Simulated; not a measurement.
# The self-interstitial O_i (8-fold void) in SiO2 (P3_221) at charge 0

How does the lattice of SiO2 (P3_221) respond to O_i (8-fold void) at charge 0, and which states lie at the filling edge? The model is a cell of 72 host atoms with 1 O put in.

Program: an electronic-structure code. Level of theory: plane-wave PAW DFT, PBEsol; relaxation and single points of a defect supercell. Results are calculated unless marked as measured.

## 1. Set-up

The cell holds 73 atoms: 24 Si and 49 O. Its edges and angles: a = 9.896 Å, b = 9.896 Å, c = 10.882 Å, α = 90.0°, β = 90.0°, γ = 120.0°. It derives from SiO2 (space group P3_221). Nearest the centre at fractional (1.000, 0.174, 0.417): O73 at 0.00 Å, O53 at 2.28 Å, O4 at 2.28 Å, O59 at 2.28 Å, O7 at 2.28 Å, O15 at 2.39 Å, O45 at 2.39 Å, Si11 at 2.48 Å.

Coordinates:

```xyz
73
Lattice="9.8965 0.0000 0.0000 -4.9482 8.5706 0.0000 0.0000 0.0000 10.8825" Properties=species:S:1:pos:R:3 pbc="T T T"
Si   -1.1635    2.0152    1.8137
Si    1.3106    2.2701    0.0000
Si    2.3270    0.0000    3.6275
O    -1.0939    3.1405    2.9817
O     0.7926    3.6624    4.7954
O     0.3013    1.7677    1.1679
O     1.3802    1.1448    4.2733
O     2.7754    2.5176    0.6458
O     3.2668    0.6229    2.4595
Si   -1.1635    2.0152    7.2550
Si    1.3106    2.2701    5.4412
Si    2.3270    0.0000    9.0687
O    -1.0939    3.1405    8.4229
O     0.7926    3.6624   10.2367
O     0.3013    1.7677    6.6092
O     1.3802    1.1448    9.7145
O     2.7754    2.5176    6.0870
O     3.2668    0.6229    7.9008
Si   -3.6376    6.3005    1.8137
Si   -1.1635    6.5554    0.0000
Si   -0.1471    4.2853    3.6275
O    -3.5680    7.4258    2.9817
O    -1.6815    7.9477    4.7954
O    -2.1728    6.0530    1.1679
O    -1.0939    5.4301    4.2733
O     0.3013    6.8029    0.6458
O     0.7926    4.9082    2.4595
Si   -3.6376    6.3005    7.2550
Si   -1.1635    6.5554    5.4412
Si   -0.1471    4.2853    9.0687
O    -3.5680    7.4258    8.4229
O    -1.6815    7.9477   10.2367
O    -2.1728    6.0530    6.6092
O    -1.0939    5.4301    9.7145
O     0.3013    6.8029    6.0870
O     0.7926    4.9082    7.9008
Si    3.7848    2.0152    1.8137
Si    6.2589    2.2701    0.0000
Si    7.2752    0.0000    3.6275
O     3.8543    3.1405    2.9817
O     5.7409    3.6624    4.7954
O     5.2495    1.7677    1.1679
O     6.3284    1.1448    4.2733
O     7.7236    2.5176    0.6458
O     8.2150    0.6229    2.4595
Si    3.7848    2.0152    7.2550
Si    6.2589    2.2701    5.4412
Si    7.2752    0.0000    9.0687
O     3.8543    3.1405    8.4229
O     5.7409    3.6624   10.2367
O     5.2495    1.7677    6.6092
O     6.3284    1.1448    9.7145
O     7.7236    2.5176    6.0870
O     8.2150    0.6229    7.9008
Si    1.3106    6.3005    1.8137
Si    3.7848    6.5554    0.0000
Si    4.8011    4.2853    3.6275
O     1.3802    7.4258    2.9817
O     3.2668    7.9477    4.7954
O     2.7754    6.0530    1.1679
O     3.8543    5.4301    4.2733
O     5.2495    6.8029    0.6458
O     5.7409    4.9082    2.4595
Si    1.3106    6.3005    7.2550
Si    3.7848    6.5554    5.4412
Si    4.8011    4.2853    9.0687
O     1.3802    7.4258    8.4229
O     3.2668    7.9477   10.2367
O     2.7754    6.0530    6.6092
O     3.8543    5.4301    9.7145
O     5.2495    6.8029    6.0870
O     5.7409    4.9082    7.9008
O     9.0367    1.4892    4.5344
```

The host's dielectric constants go in as inputs: (2.49, 2.49, 2.52) for the electrons alone, (4.63, 4.63, 4.85) with the ions, from a response run on this crystal (DFPT, PBEsol) at that run's own cell.

The cell's shortest repeat is 9.9 Å.

## 2. Relaxation, PBEsol

Each atom starts 0.05 Å or so off its site in a random direction: a symmetric start keeps its symmetry, and would miss off-centre moves and Jahn–Teller distortions. Forces are taken at one point at (¼, ¼, ¼).

A first try with fixed occupations did not converge (80 cycles in all, 50 s). This run has a Fermi–Dirac width of 0.01 eV.

q0.relax_smeared/input.yaml reads:

```yaml
crystal:
  lattice:
    - [4.94823701, 0.0, 0.0]
    - [-2.4741185, 4.28529895, 0.0]
    - [0.0, 0.0, 5.44124108]
  atoms:
    - { symbol: Si, position: [0.0, 0.47026278, 0.33333333] }
    - { symbol: Si, position: [0.52973722, 0.52973722, 0.0] }
    - { symbol: Si, position: [0.47026278, 0.0, 0.66666667] }
    - { symbol: O, position: [0.14535761, 0.73286517, 0.54798097] }
    - { symbol: O, position: [0.58750755, 0.85464239, 0.8813143] }
    - { symbol: O, position: [0.26713483, 0.41249245, 0.21464764] }
    - { symbol: O, position: [0.41249245, 0.26713483, 0.78535236] }
    - { symbol: O, position: [0.85464239, 0.58750755, 0.1186857] }
    - { symbol: O, position: [0.73286517, 0.14535761, 0.45201903] }
  supercell: [2, 2, 2]
  defects:
    - { interstitial: { symbol: O, position: [1.0, 0.173757, 0.416667] } }
basis:
  ecutwfc: 420
  xc_grid: 2
hamiltonian:
  xc: pbesol
  pseudopotentials: { kind: paw, paw: { folder: soft_1 }, xc_functional: pbe }
kpoints:
  mp_grid: { grid: [1, 1, 1], shift: [0.25, 0.25, 0.25] }
scf:
  occupations: { method: fermi_dirac, width: 0.01 }
  max_iter: 80
output:
  forces: true
  charged_corrections: { epsilon: [2.49, 2.49, 2.52], static_epsilon: [4.63, 4.63, 4.85] }
relax:
  f_tol: 0.02
  max_steps: 80
  random_displacement: { amplitude: 0.05, seed: 795 }
checkpoint:
  write: "../q0.relax_smeared.run"
  compress: false
  write_wavefunctions: true
  write_every: 100000
```

Started as:

```sh
> dft run input.yaml --threads 4 --pin off --max-ram 7536MiB --backend cpu --events-out ev --progress --plain --runs-dir out
```

Numbers of over 12 decimals in the logs are rounded to 6 here.

Output:

```text
[... repeated set-up lines and file paths are left out, and long positions are rounded to six places ...]
Engine: dft, aarch64-unknown-linux-gnu
Pseudopotentials: kind: paw
Pseudopotential: Si, paw, valence charge 4, recommended cutoff 420 eV (normal), soft_1/Si.paw
Pseudopotential: O, paw, valence charge 6, recommended cutoff 420 eV (normal), soft_1/O.paw
Functional definition: PBEsol
  exchange = pbesol_x
  correlation = pbesol_c
Crystal: 73 atoms, lattice volume = 923.038 Å³
Basis set: ecut = 420 eV, 18049 PW (Γ), exchange–correlation on 144×144×150 points (8 copies of the dense FFT grid, shifted against one another)
Bands: 268, of which v1, the nominal top of the filled ones, is band 195 counted from 1 (194 counted from 0)
Symmetry: 1 space group operations
k-points: 1
Non-local potential: Si, projectors of the file, l = 0: 2, l = 1: 2, l = 2: 1
Non-local potential: O, projectors of the file, l = 0: 2, l = 1: 2, l = 2: 1
PAW form: soft (Blöchl's): semilocal exchange-correlation on the pseudo side does not see the compensation charge
PAW frozen core: Si, regenerated for the run's functional, and the local potential with it (the file was generated under x = pbe(κ = 0.804, μ = 0.219515), c = pbe(β = 0.066725))
PAW frozen core: O, regenerated for the run's functional, and the local potential with it (the file was generated under x = pbe(κ = 0.804, μ = 0.219515), c = pbe(β = 0.066725))
PAW one-centre angular grid: Si, 110 points (default); XC on 64 Gauss nodes
PAW one-centre angular grid: O, 110 points (default); XC on 64 Gauss nodes
Initial density: superposition of atomic densities (chi_scale 0.1, normalization cell, long waves kept (reshape's long-wave potential 0.19 eV rms))
Initial wavefunctions: pseudopotential atomic-orbital guess
Functional: x = pbesol(κ = 0.804, μ = 0.123457), c = pbesol(β = 0.046)
SCF iter   1: F=—  HF=-42505.776340 eV  |F-HF|=—  |Δ(HF+E_count)|=         —  Δρ=1.27e-1  dr2=1.31e2  ethr=3.10e-3  ⟨swp⟩=6.0  Hψ=1194  notcnv=0  defer=20
preconditioner: auto → Resta (q_TF=auto, 2.363 Å⁻¹)  ε∞=2.9  [insulator: Δε(μ)=0.180 eV  Ē_g=17.657 eV  σ=0.010 eV  W_gap=1.00  n_scr=212 (ndim 8)  ℏωp=24.1 eV  f_vac=0.006  D(μ)=0.05/eV (n_scr^D=0)  ε∞_Penn≈2.9]
SCF iter   2: F=—  HF=-42471.259056 eV  |F-HF|=—  |Δ(HF+E_count)|=    3.45e1  Δρ=5.54e-2  dr2=1.16e1  ethr=3.10e-3  ⟨swp⟩=3.0  Hψ=649  notcnv=0  defer=68
SCF iter   3: F=—  HF=-42470.018240 eV  |F-HF|=—  |Δ(HF+E_count)|=    1.24e0  Δρ=3.44e-2  dr2=5.22e0  ethr=2.98e-3  ⟨swp⟩=2.0  Hψ=457  notcnv=0  defer=68
SCF iter   4: F=—  HF=-42469.847192 eV  |F-HF|=—  |Δ(HF+E_count)|=   1.71e-1  Δρ=3.19e-2  dr2=3.55e0  ethr=1.34e-3  ⟨swp⟩=2.0  Hψ=457  notcnv=0  defer=68
SCF iter   5: F=—  HF=-42469.865143 eV  |F-HF|=—  |Δ(HF+E_count)|=   1.80e-2  Δρ=3.21e-2  dr2=2.77e0  ethr=9.10e-4  ⟨swp⟩=2.0  Hψ=352  notcnv=0  defer=68
SCF iter   6: F=—  HF=-42469.655932 eV  |F-HF|=—  |Δ(HF+E_count)|=   2.09e-1  Δρ=2.67e-2  dr2=1.89e0  ethr=7.11e-4  ⟨swp⟩=2.0  Hψ=310  notcnv=0  defer=68
SCF iter   7: F=—  HF=-42469.736979 eV  |F-HF|=—  |Δ(HF+E_count)|=   8.10e-2  Δρ=3.32e-2  dr2=3.04e0  ethr=4.83e-4  ⟨swp⟩=2.0  Hψ=347  notcnv=0  defer=68
SCF iter   8: F=—  HF=-42470.032445 eV  |F-HF|=—  |Δ(HF+E_count)|=   2.95e-1  Δρ=3.37e-2  dr2=3.09e0  ethr=4.83e-4  ⟨swp⟩=2.0  Hψ=201  notcnv=0  defer=68
SCF iter   9: F=—  HF=-42469.742104 eV  |F-HF|=—  |Δ(HF+E_count)|=   2.90e-1  Δρ=2.24e-2  dr2=1.42e0  ethr=4.83e-4  ⟨swp⟩=2.0  Hψ=310  notcnv=0  defer=68
SCF iter  10: F=—  HF=-42469.648041 eV  |F-HF|=—  |Δ(HF+E_count)|=   9.41e-2  Δρ=1.97e-2  dr2=1.03e0  ethr=3.64e-4  ⟨swp⟩=1.0  Hψ=200  notcnv=0  defer=68
SCF iter  11: F=—  HF=-42469.578446 eV  |F-HF|=—  |Δ(HF+E_count)|=   6.96e-2  Δρ=9.86e-3  dr2=2.68e-1  ethr=2.64e-4  ⟨swp⟩=1.0  Hψ=200  notcnv=0  defer=68
SCF iter  12: F=—  HF=-42469.582402 eV  |F-HF|=—  |Δ(HF+E_count)|=   3.96e-3  Δρ=1.75e-2  dr2=9.37e-1  ethr=6.86e-5  ⟨swp⟩=2.0  Hψ=201  notcnv=0  defer=68  recentre
SCF iter  13: F=—  HF=-42469.584948 eV  |F-HF|=—  |Δ(HF+E_count)|=   2.55e-3  Δρ=2.26e-2  dr2=1.52e0  ethr=6.86e-5  ⟨swp⟩=2.0  Hψ=310  notcnv=0  defer=68
SCF iter  14: F=—  HF=-42469.654788 eV  |F-HF|=—  |Δ(HF+E_count)|=   6.98e-2  Δρ=2.87e-2  dr2=2.27e0  ethr=6.86e-5  ⟨swp⟩=2.0  Hψ=201  notcnv=0  defer=68
SCF iter  15: F=—  HF=-42469.559755 eV  |F-HF|=—  |Δ(HF+E_count)|=   9.50e-2  Δρ=1.10e-2  dr2=3.51e-1  ethr=6.86e-5  ⟨swp⟩=2.0  Hψ=201  notcnv=0  defer=68
SCF iter  16: F=—  HF=-42469.579172 eV  |F-HF|=—  |Δ(HF+E_count)|=   1.94e-2  Δρ=1.87e-2  dr2=9.84e-1  ethr=6.86e-5  ⟨swp⟩=2.0  Hψ=201  notcnv=0  defer=68  recentre
SCF iter  17: F=—  HF=-42469.558082 eV  |F-HF|=—  |Δ(HF+E_count)|=   2.11e-2  Δρ=8.49e-3  dr2=1.95e-1  ethr=6.86e-5  ⟨swp⟩=1.0  Hψ=200  notcnv=0  defer=68
SCF iter  18: F=—  HF=-42469.546765 eV  |F-HF|=—  |Δ(HF+E_count)|=   1.13e-2  Δρ=2.91e-3  dr2=2.44e-2  ethr=5.00e-5  ⟨swp⟩=1.0  Hψ=200  notcnv=0  defer=68
SCF iter  19: F=—  HF=-42469.549208 eV  |F-HF|=—  |Δ(HF+E_count)|=   2.44e-3  Δρ=7.26e-3  dr2=1.54e-1  ethr=6.26e-6  ⟨swp⟩=2.0  Hψ=201  notcnv=0  defer=68  recentre
SCF iter  20: F=—  HF=-42469.546155 eV  |F-HF|=—  |Δ(HF+E_count)|=   3.05e-3  Δρ=8.63e-4  dr2=1.99e-3  ethr=6.26e-6  ⟨swp⟩=1.0  Hψ=200  notcnv=0  defer=68
SCF iter  21: F=—  HF=-42469.545588 eV  |F-HF|=—  |Δ(HF+E_count)|=   5.68e-4  Δρ=2.29e-3  dr2=1.37e-2  ethr=5.11e-7  ⟨swp⟩=2.0  Hψ=346  notcnv=0  defer=68
SCF iter  22: F=—  HF=-42469.545758 eV  |F-HF|=—  |Δ(HF+E_count)|=   1.71e-4  Δρ=2.68e-3  dr2=1.92e-2  ethr=5.11e-7  ⟨swp⟩=1.0  Hψ=200  notcnv=0  defer=68
SCF iter  23: F=—  HF=-42469.545834 eV  |F-HF|=—  |Δ(HF+E_count)|=   7.55e-5  Δρ=3.39e-3  dr2=3.30e-2  ethr=5.11e-7  ⟨swp⟩=2.0  Hψ=346  notcnv=0  defer=68
SCF iter  24: F=—  HF=-42469.545497 eV  |F-HF|=—  |Δ(HF+E_count)|=   3.37e-4  Δρ=2.13e-3  dr2=1.22e-2  ethr=5.11e-7  ⟨swp⟩=1.0  Hψ=200  notcnv=0  defer=68
SCF iter  25: F=—  HF=-42469.545296 eV  |F-HF|=—  |Δ(HF+E_count)|=   2.01e-4  Δρ=1.16e-3  dr2=3.64e-3  ethr=5.11e-7  ⟨swp⟩=2.0  Hψ=346  notcnv=0  defer=68
SCF iter  26: F=—  HF=-42469.545207 eV  |F-HF|=—  |Δ(HF+E_count)|=   8.94e-5  Δρ=5.21e-4  dr2=7.17e-4  ethr=5.11e-7  ⟨swp⟩=1.0  Hψ=200  notcnv=0  defer=68
SCF iter  27: F=—  HF=-42469.545195 eV  |F-HF|=—  |Δ(HF+E_count)|=   1.18e-5  Δρ=2.17e-4  dr2=1.43e-4  ethr=1.84e-7  ⟨swp⟩=1.0  Hψ=200  notcnv=0  defer=68
SCF iter  28: F=—  HF=-42469.545192 eV  |F-HF|=—  |Δ(HF+E_count)|=   3.34e-6  Δρ=1.55e-4  dr2=6.50e-5  ethr=3.67e-8  ⟨swp⟩=1.0  Hψ=200  notcnv=0  defer=68
SCF iter  29: F=—  HF=-42469.545191 eV  |F-HF|=—  |Δ(HF+E_count)|=   7.75e-7  Δρ=7.65e-5  dr2=2.02e-5  ethr=1.67e-8  ⟨swp⟩=1.0  Hψ=200  notcnv=0  defer=68
[...]
relax step   3: F+E_penalty+E_count = -42472.50534187 eV  Δ(F+E_penalty+E_count) = -1.230e0 eV  max|allowed force component| = 9.491e-1 eV/Å  Δτ_max = 0.1948 Å  (15 SCF iters, dr2 threshold 1.00e-4 eV, accepted)
relax step   4: F+E_penalty+E_count = -42472.80743785 eV  Δ(F+E_penalty+E_count) = -3.021e-1 eV  max|allowed force component| = 9.610e-1 eV/Å  Δτ_max = 0.2000 Å  (19 SCF iters, dr2 threshold 1.00e-4 eV, accepted)
relax step   5: F+E_penalty+E_count = -42473.32180678 eV  Δ(F+E_penalty+E_count) = -5.144e-1 eV  max|allowed force component| = 1.679e0 eV/Å  Δτ_max = 0.1948 Å  (6 SCF iters, dr2 threshold 1.00e-4 eV, accepted)
relax step   6: F+E_penalty+E_count = -42473.75170484 eV  Δ(F+E_penalty+E_count) = -4.299e-1 eV  max|allowed force component| = 8.076e-1 eV/Å  Δτ_max = 0.1947 Å  (6 SCF iters, dr2 threshold 1.00e-4 eV, accepted)
relax step   7: F+E_penalty+E_count = -42473.73668916 eV  Δ(F+E_penalty+E_count) = +1.502e-2 eV  max|allowed force component| = 1.371e0 eV/Å  Δτ_max = 0.1955 Å  (6 SCF iters, dr2 threshold 1.00e-4 eV, rejected (line search))
relax step   8: F+E_penalty+E_count = -42473.90883959 eV  Δ(F+E_penalty+E_count) = -1.571e-1 eV  max|allowed force component| = 8.035e-1 eV/Å  Δτ_max = 0.0977 Å  (9 SCF iters, accepted)
relax step   9: F+E_penalty+E_count = -42474.07932321 eV  Δ(F+E_penalty+E_count) = -1.705e-1 eV  max|allowed force component| = 1.023e0 eV/Å  Δτ_max = 0.1000 Å  (6 SCF iters, dr2 threshold 1.00e-4 eV, accepted)
relax step  10: F+E_penalty+E_count = -42474.30737386 eV  Δ(F+E_penalty+E_count) = -2.281e-1 eV  max|allowed force component| = 8.443e-1 eV/Å  Δτ_max = 0.1463 Å  (6 SCF iters, dr2 threshold 1.00e-4 eV, accepted)
relax step  11: F+E_penalty+E_count = -42474.38208945 eV  Δ(F+E_penalty+E_count) = -7.472e-2 eV  max|allowed force component| = 1.960e0 eV/Å  Δτ_max = 0.1949 Å  (6 SCF iters, dr2 threshold 1.00e-4 eV, accepted)
relax step  12: F+E_penalty+E_count = -42474.70639035 eV  Δ(F+E_penalty+E_count) = -3.243e-1 eV  max|allowed force component| = 6.159e-1 eV/Å  Δτ_max = 0.2000 Å  (7 SCF iters, dr2 threshold 1.00e-4 eV, accepted)
relax step  13: F+E_penalty+E_count = -42474.89156370 eV  Δ(F+E_penalty+E_count) = -1.852e-1 eV  max|allowed force component| = 6.192e-1 eV/Å  Δτ_max = 0.2000 Å  (7 SCF iters, dr2 threshold 3.75e-5 eV, accepted)
relax step  14: F+E_penalty+E_count = -42474.93872447 eV  Δ(F+E_penalty+E_count) = -4.716e-2 eV  max|allowed force component| = 7.661e-1 eV/Å  Δτ_max = 0.1928 Å  (6 SCF iters, dr2 threshold 3.79e-5 eV, accepted)
relax step  15: F+E_penalty+E_count = -42475.05862404 eV  Δ(F+E_penalty+E_count) = -1.199e-1 eV  max|allowed force component| = 1.482e0 eV/Å  Δτ_max = 0.1268 Å  (6 SCF iters, dr2 threshold 1.00e-4 eV, accepted)
relax step  16: F+E_penalty+E_count = -42475.10363973 eV  Δ(F+E_penalty+E_count) = -4.502e-2 eV  max|allowed force component| = 5.266e-1 eV/Å  Δτ_max = 0.2000 Å  (6 SCF iters, dr2 threshold 1.00e-4 eV, accepted)
relax step  17: F+E_penalty+E_count = -42475.13328978 eV  Δ(F+E_penalty+E_count) = -2.965e-2 eV  max|allowed force component| = 1.794e-1 eV/Å  Δτ_max = 0.1718 Å  (6 SCF iters, dr2 threshold 3.50e-5 eV, accepted)
relax step  18: F+E_penalty+E_count = -42475.14092773 eV  Δ(F+E_penalty+E_count) = -7.638e-3 eV  max|allowed force component| = 7.989e-2 eV/Å  Δτ_max = 0.0838 Å  (6 SCF iters, dr2 threshold 3.73e-6 eV, accepted)
relax step  19: F+E_penalty+E_count = -42475.14233469 eV  Δ(F+E_penalty+E_count) = -1.407e-3 eV  max|allowed force component| = 5.437e-2 eV/Å  Δτ_max = 0.0255 Å  (6 SCF iters, dr2 threshold 7.41e-7 eV, accepted)
relax step  20: F+E_penalty+E_count = -42475.14253409 eV  Δ(F+E_penalty+E_count) = -1.994e-4 eV  max|allowed force component| = 1.992e-2 eV/Å  Δτ_max = 0.0103 Å  (6 SCF iters, dr2 threshold 5.86e-7 eV, accepted)
iter 1 solved again at ethr=1.84e-11 eV; its pass at ethr=3.10e-3 eV (dr2=7.19e-8 eV) is discarded
SCF iter   1: F=—  HF=-42475.142450 eV  |F-HF|=—  |Δ(HF+E_count)|=         —  Δρ=3.04e-6  dr2=7.23e-8  ethr=1.84e-11  ⟨swp⟩=1.0  Hψ=747  notcnv=0  defer=68
SCF iter   2: F=-42475.142534 eV  HF=-42475.142534 eV  |F-HF|=3.02e-8  |Δ(HF+E_count)|=   8.43e-5  Δρ=1.65e-6  dr2=2.80e-8  ethr=1.84e-11  ⟨swp⟩=4.0  Hψ=855  notcnv=0
SCF 21 converged in 2 iterations: F = -42475.142534 eV  dr2 = 2.80e-8
relax step  21: F+E_penalty+E_count = -42475.14253411 eV  Δ(F+E_penalty+E_count) = -1.150e-8 eV  max|allowed force component| = 1.994e-2 eV/Å  Δτ_max = 0.0000 Å  (2 SCF iters, accepted)
NSCF: frozen V_eff on 1 k-points
the band table was solved once a step of the walk had ended and its energy, with any forces and stress, was formed, with the checks that follow a solve (1274 applications of the Hamiltonian). They found nothing against the state; [...]
SCF converged after 2 iterations
Free energy (F): -42475.142534 eV
Harris-Foulkes:  -42475.142534 eV  (|F-HF|=3.02e-8)
Internal energy: -42475.142534 eV  (E = F + TS)
E sigma→0 (E₀):  -42475.142534 eV
Fermi energy:    5.681903 eV
--- Per-component energies (eV) ---
  E_band       = -1727.375979
  E_kinetic    = 9459.820658
  E_local      = -23820.850994  (includes V_loc(G=0)·N_el)
  E_nonlocal   = 3113.472465
  E_hartree    = 8685.397034
  E_xc         = -4830.115834
  E_vxc        = -5623.534167  (∫ρ·V_xc dr)
  E_paw        = -19690.335212  (= ΣΔE_a)
  E_vpaw       = -2227.118087  (= ΣTr[D̂ρ^β])
  E_aug_tail   = 0.040707  (compensation charges beyond the density's cutoff)
  E_ewald      = -15395.057922
  E_core_change = 2.486565  (= ΣΔE_core)
  E_smearing   = -0.000000  (= −TS)
  E_closure    = 0.000000  (closes the sum)
  Σ components = -42475.142534   (vs F -42475.142534, Δ=0.00e0)
--- Forces (eV/Å), atoms counted from 1 ---
  atom   1  Si     0.00132059     0.01331679     0.01994322
  atom   2  Si    -0.00125042    -0.00039402    -0.00047200
  [... 1 atom left out ...]
  atom   4  O      0.00066125    -0.01041192    -0.00489067
  atom   5  O      0.00079322     0.00385720     0.00103144
  [... 1 atom left out ...]
  atom   7  O     -0.00169607     0.00047097    -0.00077899
  [... 3 atoms left out ...]
  atom  11  Si    -0.00208237    -0.00425312    -0.00323936
  [... 3 atoms left out ...]
  atom  15  O      0.00126747     0.00085977    -0.00152082
  [... 23 atoms left out ...]
  atom  39  Si     0.00078791     0.00261221     0.00242443
  [... 5 atoms left out ...]
  atom  45  O     -0.00094474    -0.00423911    -0.00382403
  [... 7 atoms left out ...]
  atom  53  O      0.00001884     0.00016951     0.00002529
  [... 5 atoms left out ...]
  atom  59  O      0.00055614    -0.00024055     0.00023489
  [... 13 atoms left out ...]
  atom  73  O     -0.00485635     0.00771571    -0.00427089
  max |Σ_I F_I| component: 6.99e-5 eV/Å
--- Band table (eV) ---
  k-point 0: bands = ["-18.3874", "-16.7599", "-16.5931", "-16.5739", [... 260 left out ...] "14.0289", "14.0491", "14.1069", "14.1695"]
--- Relaxed structure (21 steps of the walk, 20 accepted, 0 SCFs on fresh bases) ---
  F+E_penalty+E_count = -42475.14253411 eV   max|allowed force component| = 1.994e-2 eV/Å
  atoms:
    - { symbol: Si, position: [-0.022022, 0.193483, 0.161255] }
    - { symbol: Si, position: [0.259415, 0.258813, -0.003131] }
    [... 1 atom left out ...]
    - { symbol: O, position: [0.064074, 0.433192, 0.302955] }
    - { symbol: O, position: [0.293860, 0.439120, 0.448709] }
    [... 1 atom left out ...]
    - { symbol: O, position: [0.213871, 0.148730, 0.389078] }
    [... 3 atoms left out ...]
    - { symbol: Si, position: [0.265674, 0.273071, 0.501318] }
    [... 3 atoms left out ...]
    - { symbol: O, position: [0.131608, 0.206431, 0.606582] }
    [... 23 atoms left out ...]
    - { symbol: Si, position: [0.726863, -0.016579, 0.329020] }
    [... 5 atoms left out ...]
    - { symbol: O, position: [0.838972, 0.024872, 0.207244] }
    [... 7 atoms left out ...]
    - { symbol: O, position: [0.918287, 0.283712, 0.559479] }
    [... 5 atoms left out ...]
    - { symbol: O, position: [0.791873, 0.921887, 0.439917] }
    [... 13 atoms left out ...]
    - { symbol: O, position: [0.029973, 0.272726, 0.300251] }
```

Elapsed: 4.5 min, on 4 threads of Arm Neoverse V2, shared host; peak memory 1.6 GiB.

The steps of the relaxation:

| step | energy less that of the first step (eV) | largest force component (eV/Å) |
| --- | --- | --- |
| 1 | 0.0000 | 3.2615 |
| 2 | -1.7303 | 2.1605 |
| 3 | -2.9602 | 0.9491 |
| 4 | -3.2623 | 0.9610 |
| 5 | -3.7766 | 1.6786 |
| 6 | -4.2065 | 0.8076 |
| 7 | -4.1915 | 1.3711 |
| 8 | -4.3637 | 0.8035 |
| 9 | -4.5341 | 1.0232 |
| 10 | -4.7622 | 0.8443 |
| 11 | -4.8369 | 1.9599 |
| 12 | -5.1612 | 0.6159 |
| 13 | -5.3464 | 0.6192 |
| 14 | -5.3935 | 0.7661 |
| 15 | -5.5134 | 1.4819 |
| 16 | -5.5585 | 0.5266 |
| 17 | -5.5881 | 0.1794 |
| 18 | -5.5957 | 0.0799 |
| 19 | -5.5971 | 0.0544 |
| 20 | -5.5973 | 0.0199 |
| 21 | -5.5973 | 0.0199 |

Relaxation step 7 was tried and not accepted.

The atoms that moved most (Å, from the sites as typed, ahead of the random displacement, the mean shift of all atoms taken out):

| atom | dx | dy | dz | length |
| --- | --- | --- | --- | --- |
| O73 | -0.194 | 0.842 | -1.268 | 1.535 |
| O4 | -0.417 | 0.566 | 0.314 | 0.770 |
| O25 | 0.271 | 0.428 | -0.014 | 0.507 |
| O45 | -0.036 | -0.416 | -0.206 | 0.465 |
| Si1 | -0.013 | -0.363 | -0.060 | 0.368 |
| O35 | -0.018 | 0.227 | 0.224 | 0.320 |
| O23 | -0.033 | 0.227 | 0.157 | 0.279 |
| Si29 | 0.048 | 0.235 | 0.099 | 0.260 |

The largest force component ends at 0.0199 eV/Å, within the tolerance of 0.02 eV/Å. The energy fell by 5.60 eV, counted from the randomly displaced start.

Neighbours of O73 at the end:

| atom | distance (Å) |
| --- | --- |
| O4 | 1.449 |
| Si1 | 1.663 |
| Si21 | 2.410 |
| O45 | 2.445 |
| O6 | 2.674 |
| O44 | 2.746 |
| O5 | 2.800 |
| O7 | 2.826 |

Among the bonds that opened: Si1–O4 1.62 to 2.59 Å.

Among the atoms that came to bonding distance: Si1–O73 1.66 Å (from 2.79); O4–O73 1.45 Å (from 2.28).

(Continued in part 2 of 2.)

[Logs are printed without paths, hosts, clocks, repeated set-up lines and the standing remarks that a program may print on its own settings, such as how far it seeks lower states.]

[Hosts, paths, dates, database ids (printed as entryN), source tags and the programs' standing remarks are cut or masked in the printed files.]

[A defect's name tells the site on which it was built; relaxed atoms can leave that site.]

[For some hosts the program warned that the k-mesh of the response run may be too coarse for force constants and the static dielectric constant; such warnings are not shown here.]
